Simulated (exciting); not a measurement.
**Mg3ZnO4: the Mg K edge from the Bethe–Salpeter equation**

Wanted: the near-edge spectrum and the bound core excitons at the Mg K edge of Mg3ZnO4.

Main program and level: exciting sodium; X-ray absorption, core-level Bethe-Salpeter equation, exchange and statically screened direct term, Tamm-Dancoff, all-electron LAPW+lo LDA.

## (1) The starting structure

Symmetry: Pm-3m, No. 221, cubic system. The conventional cell has a = 4.280 Å, b = 4.280 Å, c = 4.280 Å, α = 90.00°, β = 90.00°, γ = 90.00°. Nearest to Zn lie 6 O at 2.14 Å. Mg has 6 O at 2.14 Å nearest. Nearest to O lie 4 Mg at 2.14 Å and 2 Zn at 2.14 Å. Nearest to O lie 6 Mg at 2.14 Å. Farther neighbours and most contacts between anions are not listed.

Coordinates:

```cif
data_structure
_symmetry_space_group_name_H-M 'Pm-3m'
_symmetry_Int_Tables_number 221
_cell_length_a 4.2801
_cell_length_b 4.2801
_cell_length_c 4.2801
_cell_angle_alpha 90.000
_cell_angle_beta 90.000
_cell_angle_gamma 90.000
_cell_volume 78.41
loop_
_atom_site_label
_atom_site_type_symbol
_atom_site_symmetry_multiplicity
_atom_site_Wyckoff_symbol
_atom_site_fract_x
_atom_site_fract_y
_atom_site_fract_z
_atom_site_occupancy
Zn1 Zn 1 a 0.00000 0.00000 0.00000 1
Mg1 Mg 3 c 0.50000 0.50000 0.00000 1
O1 O 3 d 0.00000 0.50000 0.00000 1
O2 O 1 b 0.50000 0.50000 0.50000 1
```

Differences between curves are given as r.m.s. difference over r.m.s. height.

## (2) Ground state

The species files are the program's own, with muffin-tin radii set in the input.

input.xml

```
<input>
  <title>Mg3ZnO4</title>
  <structure speciespath="." autormt="false" epslat="1.0e-5">
    <crystal>
      <basevect>8.0881747381 0.0000000000 0.0000000000</basevect>
      <basevect>0.0000000000 8.0881747381 0.0000000000</basevect>
      <basevect>0.0000000000 0.0000000000 8.0881747381</basevect>
    </crystal>
    <species speciesfile="Zn.xml" rmt="2.240">
      <atom coord="0.0000000000 0.0000000000 0.0000000000"/>
    </species>
    <species speciesfile="Mg.xml" rmt="2.240">
      <atom coord="0.5000000000 0.5000000000 0.0000000000"/>
      <atom coord="0.5000000000 0.0000000000 0.5000000000"/>
      <atom coord="0.0000000000 0.5000000000 0.5000000000"/>
    </species>
    <species speciesfile="O.xml" rmt="1.683">
      <atom coord="0.0000000000 0.5000000000 0.0000000000"/>
      <atom coord="0.0000000000 0.0000000000 0.5000000000"/>
      <atom coord="0.5000000000 0.5000000000 0.5000000000"/>
      <atom coord="0.5000000000 0.0000000000 0.0000000000"/>
    </species>
  </structure>
  <groundstate do="fromscratch" xctype="LDA_PW" ngridk="3 3 3" rgkmax="6.5" gmaxvr="14" nempty="8" swidth="0.001" maxscl="100" epsengy="1e-5"/>
</input>
```

Command:

```sh
$ OMP_NUM_THREADS=1 mpirun -n 4 exciting
```

What it wrote:

```text
EXCITING SODIUM started
********************************************************************************
* Ground-state run starting from atomic densities                              *
********************************************************************************
+ Starting initialization                                                      +
 Lattice vectors (cartesian) :
      8.0881747381      0.0000000000      0.0000000000
      0.0000000000      8.0881747381      0.0000000000
      0.0000000000      0.0000000000      8.0881747381
 Reciprocal lattice vectors (cartesian) :
      0.7768359995      0.0000000000      0.0000000000
      0.0000000000      0.7768359995      0.0000000000
      0.0000000000      0.0000000000      0.7768359995
 Unit cell volume                           :     529.1168300813
 Brillouin zone volume                      :       0.4688004602
 Species :    1 (Zn)
     parameters loaded from                 :    Zn.xml
     name                                   :    zinc
     nuclear charge                         :     -30.00000000
     electronic charge                      :      30.00000000
     atomic mass                            :  119198.67800000
     muffin-tin radius                      :       2.24000000
     # of radial points in muffin-tin       :     350
     atomic positions (lattice) :
       1 :   0.00000000  0.00000000  0.00000000
 Species :    2 (Mg)
     parameters loaded from                 :    Mg.xml
     name                                   :    magnesium
     nuclear charge                         :     -12.00000000
     electronic charge                      :      12.00000000
     atomic mass                            :   44305.30463000
     muffin-tin radius                      :       2.24000000
     # of radial points in muffin-tin       :     300
     atomic positions (lattice) :
       1 :   0.50000000  0.50000000  0.00000000
       2 :   0.50000000  0.00000000  0.50000000
       3 :   0.00000000  0.50000000  0.50000000
 Species :    3 (O)
     parameters loaded from                 :    O.xml
     name                                   :    oxygen
     nuclear charge                         :      -8.00000000
     electronic charge                      :       8.00000000
     atomic mass                            :   29165.12203000
     muffin-tin radius                      :       1.68300000
     # of radial points in muffin-tin       :     250
     atomic positions (lattice) :
       1 :   0.00000000  0.50000000  0.00000000
       2 :   0.00000000  0.00000000  0.50000000
       3 :   0.50000000  0.50000000  0.50000000
       4 :   0.50000000  0.00000000  0.00000000
 Total number of atoms per unit cell        :       8
 Spin treatment                             :    spin-unpolarised
 Number of Bravais lattice symmetries       :      48
 Number of crystal symmetries               :      48
 k-point grid                               :       3    3    3
 Total number of k-points                   :       4
 k-point set is reduced with crystal symmetries
 R^MT_min * |G+k|_max (rgkmax)              :       6.50000000
 Species with R^MT_min                      :       3 (O)
 Maximum |G+k| for APW functions            :       3.86215092
 Maximum |G| for potential and density      :      14.00000000
 G-vector grid sizes                        :      40    40    40
 Total number of G-vectors                  :   24405
 Maximum angular momentum used for
     APW functions                          :       8
     computing H and O matrix elements      :       8
     potential and density                  :       8
     inner part of muffin-tin               :       2
 Total nuclear charge                       :     -98.00000000
 Total electronic charge                    :      98.00000000
 Total core charge                          :      26.00000000
 Total valence charge                       :      72.00000000
 Number of empty states                     :       8
 Total number of valence states             :      45
 Maximum Hamiltonian size                   :     577
 Maximum number of plane-waves              :     525
 Total number of local-orbitals             :      52
 Exchange-correlation type                  :       3
     Perdew-Wang, Phys. Rev. B 45, 13244 (1992)
 Smearing scheme                            :    Gaussian
 Smearing width                             :       0.00100000
 Using multisecant Broyden potential mixing
+ Ending initialization                                                        +
********************************************************************************
* Groundstate module started                                                   *
********************************************************************************
 Output level for this task is set to normal
+ Self-consistent loop started                                                 +
 Density and potential initialised from atomic data
+ SCF iteration number :    1                                                  +
 Total energy                               :     -2692.03740248
 _______________________________________________________________
 Fermi energy                               :         0.17414423
 Kinetic energy                             :      2725.33851785
 Coulomb energy                             :     -5268.08020058
 Exchange energy                            :      -141.58306479
 Correlation energy                         :        -7.71265497
 DOS at Fermi energy (states/Ha/cell)       :         0.00000000
 Electron charges :
     core                                   :        26.00000000
     core leakage                           :         0.00023384
     valence                                :        72.00000000
     interstitial                           :         6.53588941
     charge in muffin-tin spheres :
                  atom     1    Zn          :        28.30930825
                  atom     2    Mg          :        10.53472476
                  atom     3    Mg          :        10.53472476
                  atom     4    Mg          :        10.53472476
                  atom     5     O          :         7.87263577
                  atom     6     O          :         7.87263577
                  atom     7     O          :         7.93272075
                  atom     8     O          :         7.87263577
     total charge in muffin-tins            :        91.46411059
     total charge                           :        98.00000000
 Estimated fundamental gap                  :         0.10521555
        valence-band maximum at    3      0.3333  0.3333  0.0000
     conduction-band minimum at    1      0.0000  0.0000  0.0000
[... further iterations ...]
| Convergence targets achieved. Performing final SCF iteration                 +
 Total energy                               :     -2691.69394567
 _______________________________________________________________
 Fermi energy                               :         0.18584546
 Kinetic energy                             :      2721.98109845
 Coulomb energy                             :     -5265.24783230
 Exchange energy                            :      -140.75366396
 Correlation energy                         :        -7.67354785
 DOS at Fermi energy (states/Ha/cell)       :         0.00000000
 Electron charges :
     core                                   :        26.00000000
     core leakage                           :         0.00022495
     valence                                :        72.00000000
     interstitial                           :         7.59946604
     charge in muffin-tin spheres :
                  atom     1    Zn          :        28.63561415
                  atom     2    Mg          :        10.70421549
                  atom     3    Mg          :        10.70421549
                  atom     4    Mg          :        10.70421549
                  atom     5     O          :         7.40677454
                  atom     6     O          :         7.40677454
                  atom     7     O          :         7.43194975
                  atom     8     O          :         7.40677454
     total charge in muffin-tins            :        90.40053396
     total charge                           :        98.00000000
 Estimated fundamental gap                  :         0.09550735
        valence-band maximum at    3      0.3333  0.3333  0.0000
     conduction-band minimum at    1      0.0000  0.0000  0.0000
+ Self-consistent loop stopped                                                 +
 STATE.OUT is written
********************************************************************************
* Groundstate module stopped                                                   *
********************************************************************************
 Total time spent (seconds)                 :        91.95
- CAUTION! Warnings have been written in file WARNING.OUT !                    -
| EXCITING SODIUM stopped                                                      =
```

It took 93 s on 4 MPI ranks of Intel Xeon at 2.50GHz (Skylake/Cascade Lake), shared host.

The warnings file holds hints only, no warning.

The mesh shows a gap of 2.60 eV. Core levels (Dirac, from the valence top):

```csv
atom,level,energy (eV)
Zn,2s1/2,-1149.5
Zn,2p1/2,-1012.8
Zn,2p3/2,-989.0
Zn,3s1/2,-122.4
Mg,1s1/2,-1246.0
O,1s1/2,-500.0
```

## (3) A richer basis for the empty states

Each species file gets more local orbitals, built from u and its energy derivative at 0.15 Ha and u at 0.9 Ha.

input.xml is that of step 2.

SPECIES.xml, added lines

```
<lo l="L">  <!-- L = 0, 1, 2 -->
  <wf matchingOrder="0" trialEnergy="0.1500" searchE="false"/>
  <wf matchingOrder="1" trialEnergy="0.1500" searchE="false"/>
  <wf matchingOrder="0" trialEnergy="0.9000" searchE="false"/>
</lo>
```

Command:

```sh
$ OMP_NUM_THREADS=1 mpirun -n 4 exciting
```

What it wrote:

```text
EXCITING SODIUM started
********************************************************************************
* Ground-state run starting from atomic densities                              *
********************************************************************************
+ Starting initialization                                                      +
[... lattice and species ...]
 Spin treatment                             :    spin-unpolarised
 Number of Bravais lattice symmetries       :      48
[...]
+ Self-consistent loop stopped                                                 +
 STATE.OUT is written
********************************************************************************
* Groundstate module stopped                                                   *
********************************************************************************
 Total time spent (seconds)                 :        93.55
- CAUTION! Warnings have been written in file WARNING.OUT !                    -
| EXCITING SODIUM stopped                                                      =
[key lines of the parts left out:]
Total energy                               :     -2691.69702467
Fermi energy                               :         0.18649543
```

Elapsed: 96 s, on 4 MPI ranks.

Against the first ground state the total energy moves by -10 meV an atom and the gap by -0.02 eV.

(Part 1 of 3 ends here.)

[Banner, clock and machine lines of the logs are left out without a mark of their own.]

[Logs are printed without paths, hosts, clocks, repeated set-up lines and the standing remarks that a program may print on its own settings, such as how far it seeks lower states.]

[Hosts, paths, dates, database ids (printed as entryN), source tags and the programs' standing remarks are cut or masked in the printed files.]
